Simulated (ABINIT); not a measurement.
# Rb (Im-3m): phonons and their coupling to the electrons, part 2 of 5

Aim: phonons of metallic Rb (Im-3m) and how strongly they couple to the electrons.

ABINIT 10.8.3; DFT PBEsol, scalar-relativistic, plane waves, PseudoDojo norm-conserving pseudopotentials.

So far. Step 3 (Relaxing the cell and atoms): The volume changes by -1.6 % in this run and stands -1.6 % from the first cell. Step 4 (Ground state): The cell stands at -0.25 GPa: the relaxation ran with a smoothed and higher cutoff, and the difference is a stress of the finite basis. The relaxed cell has a = 5.575 Å (conventional setting).

The database entry behind the starting cell lists a temperature near 78 K, so it need not match the best structure at ambient conditions.

### 5. Zone-centre response

At q = 0 one unit cell holds all displacements. The response is solved for single atoms along the cell's directions, and symmetry skips those that follow from others. The crystal is treated as a metal, which screens a static field, so no field response is asked.

The input, dfpt_gamma.abi:

```

# common to the responses
getwfk_filepath "gso_WFK"
kptopt 2
nqpt 1
qpt 0.0 0.0 0.0
asr 0
chneut 0

# displacements
rfphon 1
rfatpol 1 1
rfdir 1 1 1
tolvrs 1.0d-10
prtwf 0
prtpot 1

# basis, mesh and filling
ecut 19.0
ngkpt 8 8 8
nshiftk 1
shiftk 0.0 0.0 0.0
istwfk *1
occopt 7
tsmear 0.01
nband 10
nstep 100
diemac 1000000.0
prtebands 0
prtgsr 0

# cell and atoms
acell 9.123179014 9.123179014 9.123179014
rprim 
    -0.5773502692 0.5773502692 0.5773502692
    0.5773502692 -0.5773502692 0.5773502692
    0.5773502692 0.5773502692 -0.5773502692
ntypat 1
znucl 37
natom 1
typat 1
xred 
    0.0 0.0 0.0
pp_dirpath "./pseudo"
pseudos "Rb.upf"
```

On the command line:

```sh
OMP_NUM_THREADS=1 mpirun -n 4 abinit dfpt_gamma.abi > dfpt_gamma.log
```

Numbers of over 12 decimals in the logs are rounded to 6 here.

dfpt_gamma.abo, the main output file:

```text
[banners, grids, parts of the stress and lines that vanish by symmetry left out]
- input  file    -> dfpt_gamma.abi
- output file    -> dfpt_gamma.abo
- root for input  files -> dfpt_gammai
- root for output files -> dfpt_gammao

 Symmetries : space group Im -3 m (#229); Bravais cI (body-center cubic)
================================================================================
 Values of the parameters that define the memory need of the present run (RF).
     intxc =       0      iscf =       7    lmnmax =       6     lnmax =       6
     mgfft =      36  mpssoang =       3    mqgrid =    3001     natom =       1
  nloc_mem =       1    nspden =       1   nspinor =       1    nsppol =       1
      nsym =      48    n1xccc =    2501    ntypat =       1    occopt =       7
   xclevel =       2
-    mband =          10        mffmem =           1         mkmem =          65
-   mkqmem =          65        mk1mem =          65           mpw =        2340
      nfft =       46656          nkpt =         260
- my_mband =          10
================================================================================
================================================================================

--------------------------------------------------------------------------------
------------- Echo of variables that govern the present computation ------------
--------------------------------------------------------------------------------
-
- outvars: echo of selected default values
-   iomode0 =  0 , fftalg0 =312 , wfoptalg0 =  0
-
- outvars: echo of global parameters not present in the input file
-  max_nthreads =    1
-
 -outvars: echo values of preprocessed input variables --------
            acell      9.1231790140E+00  9.1231790140E+00  9.1231790140E+00 Bohr
              amu      8.54678000E+01
              asr           0
           chneut           0
             ecut      1.90000000E+01 Hartree
-          fftalg         312
           istwfk        1    0    0    0    1    0    0    0    0    0
                         0    0    0    0    0    0    0    0    0    0
                         0    0    0    0    0    0    0    0    0    1
                         0    0    0    1    0    0    0    0    0    0
                         0    0    0    0    0    0    0    0    0    0
                       outvar_i_n : Printing only first  50 k-points.
              ixc     -116133
              kpt      0.00000000E+00  0.00000000E+00  0.00000000E+00
                       1.25000000E-01  0.00000000E+00  0.00000000E+00
                       2.50000000E-01  0.00000000E+00  0.00000000E+00
                       3.75000000E-01  0.00000000E+00  0.00000000E+00
                       [...]
                       outvar_i_n : Printing only first  50 k-points.
           kptopt           2
         kptrlatt        8    0    0      0    8    0      0    0    8
          kptrlen      7.29854321E+01
P           mkmem          65
P          mkqmem          65
P          mk1mem          65
            natom           1
            nband          10
           nbdbuf           2
            ngfft          36      36      36
             nkpt         260
             nqpt           1
            nstep         100
             nsym          48
           ntypat           1
              occ      2.000000  2.000000  2.000000  2.000000  1.000000  0.000000
                       0.000000  0.000000  0.000000  0.000000
                       2.000000  2.000000  2.000000  2.000000  1.000000  0.000000
                       0.000000  0.000000  0.000000  0.000000
                       [...]
                       prtocc : prtvol=0, do not print more k-points.
           occopt           7
        optdriver           1
        prtebands           0
           prtgsr           0
           prtpot           1
            prtwf           0
           rfphon           1
            rprim     -5.7735026920E-01  5.7735026920E-01  5.7735026920E-01
                       5.7735026920E-01 -5.7735026920E-01  5.7735026920E-01
                       5.7735026920E-01  5.7735026920E-01 -5.7735026920E-01
          spgroup         229
           symrel      1  0  0   0  1  0   0  0  1      -1  0  0   0 -1  0   0  0 -1
                      -1 -1 -1   0  0  1   0  1  0       1  1  1   0  0 -1   0 -1  0
                       0  1  0   1  0  0  -1 -1 -1       0 -1  0  -1  0  0   1  1  1
                       0  0  1  -1 -1 -1   1  0  0       0  0 -1   1  1  1  -1  0  0
                       [...]
           tolvrs      1.00000000E-10
            typat      1
              wtk        0.00195    0.00391    0.00391    0.00391    0.00195    0.00391
                         0.00391    0.00391    0.00391    0.00391    0.00391    0.00391
                         0.00391    0.00391    0.00391    0.00391    0.00391    0.00391
                         0.00391    0.00391    0.00391    0.00391    0.00391    0.00391
                       [...]
                       outvars : Printing only first  50 k-points.
            znucl       37.00000

================================================================================

 chkinp: Checking input parameters for consistency.

================================================================================
== DATASET  1 ==================================================================
-   mpi_nproc: 4, omp_nthreads: 1 (-1 if OMP is not activated)

--- !DatasetInfo
iteration_state: {dtset: 1, }
dimensions: {natom: 1, nkpt: 260, mband: 10, nsppol: 1, nspinor: 1, nspden: 1, mpw: 2340, }
cutoff_energies: {ecut:  19.0, pawecutdg:  -1.0, }
electrons: {nelect:   9.00000000E+00, charge:   0.00000000E+00, occopt:   7.00000000E+00, tsmear:   1.00000000E-02, }
meta: {optdriver: 1, rfphon: 1, }
...

 mkfilename: getwfk from: gso_WFK

 Real(R)+Recip(G) space primitive vectors, cartesian coordinates (Bohr,Bohr^-1):
 R(1)= -5.2672699  5.2672699  5.2672699  G(1)=  0.0000000  0.0949258  0.0949258
 R(2)=  5.2672699 -5.2672699  5.2672699  G(2)=  0.0949258  0.0000000  0.0949258
 R(3)=  5.2672699  5.2672699 -5.2672699  G(3)=  0.0949258  0.0949258  0.0000000
 Unit cell volume ucvol=  5.8454332E+02 bohr^3
 Angles (23,13,12)=  1.09471221E+02  1.09471221E+02  1.09471221E+02 degrees
 setup1 : take into account q-point for computing boxcut.

 getcut: wavevector=  0.0000  0.0000  0.0000  ngfft=  36  36  36
         ecut(hartree)=     19.000   => boxcut(ratio)=   2.01101

--- Pseudopotential description ------------------------------------------------
- pspini: atom type   1  psp file is ./pseudo/Rb.upf

   3.10356095E+02                                ecore*ucvol(ha*bohr**3)
--------------------------------------------------------------------------------

 ==>  initialize data related to q vector <==

 The list of irreducible perturbations for this q vector is:
    1)    idir= 1    ipert=   1

================================================================================

 The perturbation idir=   2  ipert=   1 is
 symmetric of a previously calculated perturbation.
 So, its SCF calculation is not needed.

 The perturbation idir=   3  ipert=   1 is
 symmetric of a previously calculated perturbation.
 So, its SCF calculation is not needed.

--------------------------------------------------------------------------------
 Perturbation wavevector (in red.coord.)   0.000000  0.000000  0.000000
 Perturbation : displacement of atom   1   along direction   1
 Found     6 symmetries that leave the perturbation invariant.
 symkpt : the number of k-points, thanks to the symmetries,
 is reduced to    65 .

--------------------------------------------------------------------------------

--------------------------------------------------------------------------------

 dfpt_looppert : total number of electrons, from k and k+q
  fully or partially occupied states are    9.000000E+00 and    9.000000E+00.
 Initialisation of the first-order wave-functions :
  ireadwf=   0

--- !BeginCycle
iteration_state: {dtset: 1, }
solver: {iscf: 7, nstep: 100, nline: 4, wfoptalg: 0, }
tolerances: {tolvrs: 1.00E-10, }
...

     iter   2DEtotal(Ha)        deltaE(Ha) residm    vres2
-ETOT  1  0.846375     -1.531E+03 5.314E+00 1.072E+03
 ETOT  2  3.59973966046425E-02 -8.104E-01 1.011E-02 4.611E+01
 ETOT  3  1.82418603546353E-03 -3.417E-02 1.892E-04 1.971E+00
 ETOT  4 -7.31229049790727E-05 -1.897E-03 1.435E-05 2.751E-01
 ETOT  5 -1.29176976116696E-04 -5.605E-05 2.954E-06 2.625E-02
 ETOT  6 -1.34219897546473E-04 -5.043E-06 3.810E-07 1.426E-04
 ETOT  7 -1.34249600506564E-04 -2.970E-08 4.773E-09 3.622E-06
 ETOT  8 -1.34249962712829E-04 -3.622E-10 1.866E-10 1.477E-07
 ETOT  9 -1.34249982949086E-04 -2.024E-11 3.504E-12 1.104E-09
 ETOT 10 -1.34250009324433E-04 -2.638E-11 4.743E-13 1.038E-11

 At SCF step   10       vres2   =  1.04E-11 < tolvrs=  1.00E-10 =>converged.
================================================================================

 ----iterations are completed or convergence reached----

 Mean square residual over all n,k,spin=   36.475E-16; max=  47.432E-14

 Thirteen components of 2nd-order total energy (hartree) are
 1,2,3: 0th-order hamiltonian combined with 1st-order wavefunctions
     kin0=   1.06965606E+03 eigvalue=   2.27737910E+02  local=  -5.93512836E+02
 4,5,6: 1st-order hamiltonian combined with 1st and 0th-order wfs
 loc psp =  -1.20548500E+03  Hartree=   4.27759684E+02     xc=  -1.15862291E+02
 note that "loc psp" includes a xc core correction that could be resolved
 7,8,9: eventually, occupation + non-local contributions
    edocc=   1.06300932E+02     enl0=   4.09273827E+02   enl1=  -1.85722158E+03
 1-9 gives the relaxation energy (to be shifted if some occ is /=2.0)
   erelax=  -1.53135329E+03
 10,11,12 Non-relaxation  contributions : frozen-wavefunctions and Ewald
 fr.local=   6.25112624E+02 fr.nonlo=   9.28611422E+02  Ewald=   0.00000000E+00
 13,14 Frozen wf xc core corrections (1) and (2)
 frxc 1  =  -2.23986514E+02  frxc 2 =   2.01615624E+02
 Resulting in :
 2DEtotal=   -0.1342500093E-03 Ha. Also 2DEtotal=   -0.365312885725E-02 eV
    (2DErelax=   -1.5313532908E+03 Ha. 2DEnonrelax=    1.5313531566E+03 Ha)
    (  non-var. 2DEtotal :   -1.3372739411E-04 Ha)

================================================================================

 ---- first-order wavefunction calculations are completed ----

 ==> Compute Derivative Database <==

  2nd-order matrix (non-cartesian coordinates, masses not included,
   asr not included )
     j1       j2             matrix element
  dir pert dir pert     real part     imaginary part

   1    1   1    1        -0.0001337341         0.0000000000
   1    1   2    1         0.0000445780         0.0000000000
   1    1   3    1         0.0000445780         0.0000000000
   1    1   2    3         0.0000000000         0.0000000000
   1    1   3    3         0.0000000000         0.0000000000

   2    1   1    1         0.0000445780         0.0000000000
   2    1   2    1        -0.0001337341         0.0000000000
   2    1   3    1         0.0000445780         0.0000000000
   2    1   1    3         0.0000000000         0.0000000000
   2    1   3    3         0.0000000000         0.0000000000

   3    1   1    1         0.0000445780         0.0000000000
   3    1   2    1         0.0000445780         0.0000000000
   3    1   3    1        -0.0001337341         0.0000000000
   3    1   1    3         0.0000000000         0.0000000000
   3    1   2    3         0.0000000000         0.0000000000

   1    3   2    1         0.0000000000         0.0000000000
   1    3   3    1         0.0000000000         0.0000000000

   2    3   1    1         0.0000000000         0.0000000000
   2    3   3    1         0.0000000000         0.0000000000

   3    3   1    1         0.0000000000         0.0000000000
   3    3   2    1         0.0000000000         0.0000000000

  Dynamical matrix, in cartesian coordinates,
   if specified in the inputs, asr has been imposed
     j1       j2             matrix element
  dir pert dir pert     real part    imaginary part

   1    1   1    1        -0.0000016068         0.0000000000
   1    1   2    1         0.0000000000         0.0000000000
   1    1   3    1        -0.0000000000         0.0000000000

   2    1   1    1         0.0000000000         0.0000000000
   2    1   2    1        -0.0000016068         0.0000000000
   2    1   3    1         0.0000000000         0.0000000000

   3    1   1    1         0.0000000000         0.0000000000
   3    1   2    1         0.0000000000         0.0000000000
   3    1   3    1        -0.0000016068         0.0000000000

  Phonon wavevector (reduced coordinates) :  0.00000  0.00000  0.00000
 Phonon energies in Hartree :
  -3.211393E-06 -3.211393E-06 -3.211393E-06
 Phonon frequencies in cm-1    :
- -7.048194E-01 -7.048193E-01 -7.048192E-01

== END DATASET(S) ==============================================================
================================================================================

 -outvars: echo values of variables after computation
            acell      9.1231790140E+00  9.1231790140E+00  9.1231790140E+00 Bohr
           etotal     -1.3425000932E-04
            fcart      0.0000000000E+00  0.0000000000E+00  0.0000000000E+00
           strten      0.0000000000E+00  0.0000000000E+00  0.0000000000E+00
================================================================================
```

Wall time 6.8 s (4 MPI ranks of AMD EPYC 9R45, shared host).

With one atom there are acoustic modes alone, which should vanish; they come out at 0.70 cm⁻¹ in size, the error that the sum rule removes later.

### 6. Linear response on the mesh

Linear response treats each wavevector of the 4×4×4 mesh in the unit cell; the first-order potentials are kept for the electron-phonon matrix elements.

The input, dfpt_q.abi:

```
ndtset 7

# wavevectors
qpt1 0.25 0.0 0.0
qpt2 0.5 0.0 0.0
qpt3 0.25 0.25 0.0
qpt4 0.25 0.25 0.25
qpt5 -0.25 0.25 0.25
qpt6 0.5 0.5 0.25
qpt7 0.5 0.5 0.5

# displacements
getwfk_filepath "gso_WFK"
getwfq_filepath "gso_WFK"
kptopt 3
nqpt 1
rfphon 1
rfatpol 1 1
rfdir 1 1 1
tolvrs 1.0d-10
prtwf 0
prtpot 1

# basis, mesh and filling
ecut 19.0
ngkpt 8 8 8
nshiftk 1
shiftk 0.0 0.0 0.0
istwfk *1
occopt 7
tsmear 0.01
nband 10
nstep 100
diemac 1000000.0
prtebands 0
prtgsr 0

# cell and atoms
acell 9.123179014 9.123179014 9.123179014
rprim 
    -0.5773502692 0.5773502692 0.5773502692
    0.5773502692 -0.5773502692 0.5773502692
    0.5773502692 0.5773502692 -0.5773502692
ntypat 1
znucl 37
natom 1
typat 1
xred 
    0.0 0.0 0.0
pp_dirpath "./pseudo"
pseudos "Rb.upf"
```

On the command line:

```sh
OMP_NUM_THREADS=1 mpirun -n 4 abinit dfpt_q.abi > dfpt_q.log
```

dfpt_q.abo, the main output file:

```text
[banners, grids, parts of the stress and lines that vanish by symmetry left out]
- input  file    -> dfpt_q.abi
- output file    -> dfpt_q.abo
- root for input  files -> dfpt_qi
[...]
DATASET    1 : space group Im -3 m (#229); Bravais cI (body-center cubic)
[...]
nfft =       46656          nkpt =         512
[...]
DATASET    2 : space group Im -3 m (#229); Bravais cI (body-center cubic)
[...]
nfft =       46656          nkpt =         512
[...]
DATASET    3 : space group Im -3 m (#229); Bravais cI (body-center cubic)
[...]
nfft =       46656          nkpt =         512
[...]
DATASET    4 : space group Im -3 m (#229); Bravais cI (body-center cubic)
[...]
nfft =       46656          nkpt =         512
[...]
DATASET    5 : space group Im -3 m (#229); Bravais cI (body-center cubic)
[...]
nfft =       46656          nkpt =         512
[...]
DATASET    6 : space group Im -3 m (#229); Bravais cI (body-center cubic)
[...]
nfft =       46656          nkpt =         512
[...]
DATASET    7 : space group Im -3 m (#229); Bravais cI (body-center cubic)
[...]
nfft =       46656          nkpt =         512
[...]
== DATASET  1 ==================================================================
[...]
cutoff_energies: {ecut:  19.0, pawecutdg:  -1.0, }
[...]
Perturbation : displacement of atom   1   along direction   1
[...]
-ETOT  1   1.704754     -1.623E+03 5.318E+00 1.503E+04
 ETOT  2  0.474354     -1.230E+00 2.389E-02 4.400E+03
 ETOT  3  0.277888     -1.965E-01 6.268E-04 5.298E+02
 ETOT  4  0.257792     -2.010E-02 7.438E-05 1.351E+02
 ETOT  5  0.251597     -6.195E-03 1.505E-05 1.214E+00
[...]
At SCF step   14       vres2   =  2.99E-11 < tolvrs=  1.00E-10 =>converged.
[...]
Perturbation : displacement of atom   1   along direction   2
[...]
-ETOT  1  0.914219     -1.534E+03 5.317E+00 1.264E+03
[...]
At SCF step   12       vres2   =  9.89E-11 < tolvrs=  1.00E-10 =>converged.
[...]
Phonon wavevector (reduced coordinates) :  0.25000  0.00000  0.00000
 Phonon energies in Hartree :
[...]
Phonon frequencies in cm-1    :
-  6.842009E+00  2.174145E+01  3.412992E+01
[...]
== DATASET  2 ==================================================================
[...]
cutoff_energies: {ecut:  19.0, pawecutdg:  -1.0, }
[...]
- 37.00000   9.00000  180301                  znucl, zion, pspdat
[...]
Perturbation : displacement of atom   1   along direction   1
[...]
-ETOT  1   1.454875     -1.578E+03 5.320E+00 1.245E+03
[...]
ETOT 10  0.567568      1.569E-11 4.970E-13 5.267E-10
 ETOT 11  0.567568      9.550E-12 1.298E-14 3.549E-11
 At SCF step   11       vres2   =  3.55E-11 < tolvrs=  1.00E-10 =>converged.
[...]
Phonon wavevector (reduced coordinates) :  0.50000  0.50000  0.50000
 Phonon energies in Hartree :
[...]
Phonon frequencies in cm-1    :
-  4.591605E+01  4.591605E+01  4.591605E+01
[...]
fcart7     0.0000000000E+00  0.0000000000E+00  0.0000000000E+00
       
================================================================================
```

Run time: 7 min. Hardware: 4 MPI ranks.

Read from the output:

- lowest mode on the q mesh (acoustic ones at the zone centre apart): 6.84 cm⁻¹

Frequencies (cm⁻¹) before the sum rule at the irreducible wavevectors but Γ, which is solved apart; negative means imaginary. Frequencies by wavevector:

```csv
q (fractions),star,mode 1,mode 2,mode 3
0.25 0 0,12,6.84,21.74,34.13
0.5 0 0,6,9.44,30.91,49.22
0.25 0.25 0,24,18.67,34.36,45
0.25 0.25 0.25,2,36.77,36.77,36.77
-0.25 0.25 0.25,6,31.54,31.54,34.37
0.5 0.5 0.25,12,31.72,39.07,47.37
0.5 0.5 0.5,1,45.92,45.92,45.92
```

(Part 2 of 5 ends here.)

[Host names and launcher messages were left out of these logs when they were recorded.]

[Logs are printed without paths, hosts, clocks, repeated set-up lines and the standing remarks that a program may print on its own settings, such as how far it seeks lower states.]

[Hosts, paths, dates, database ids (printed as entryN), source tags and the programs' standing remarks are cut or masked in the printed files.]
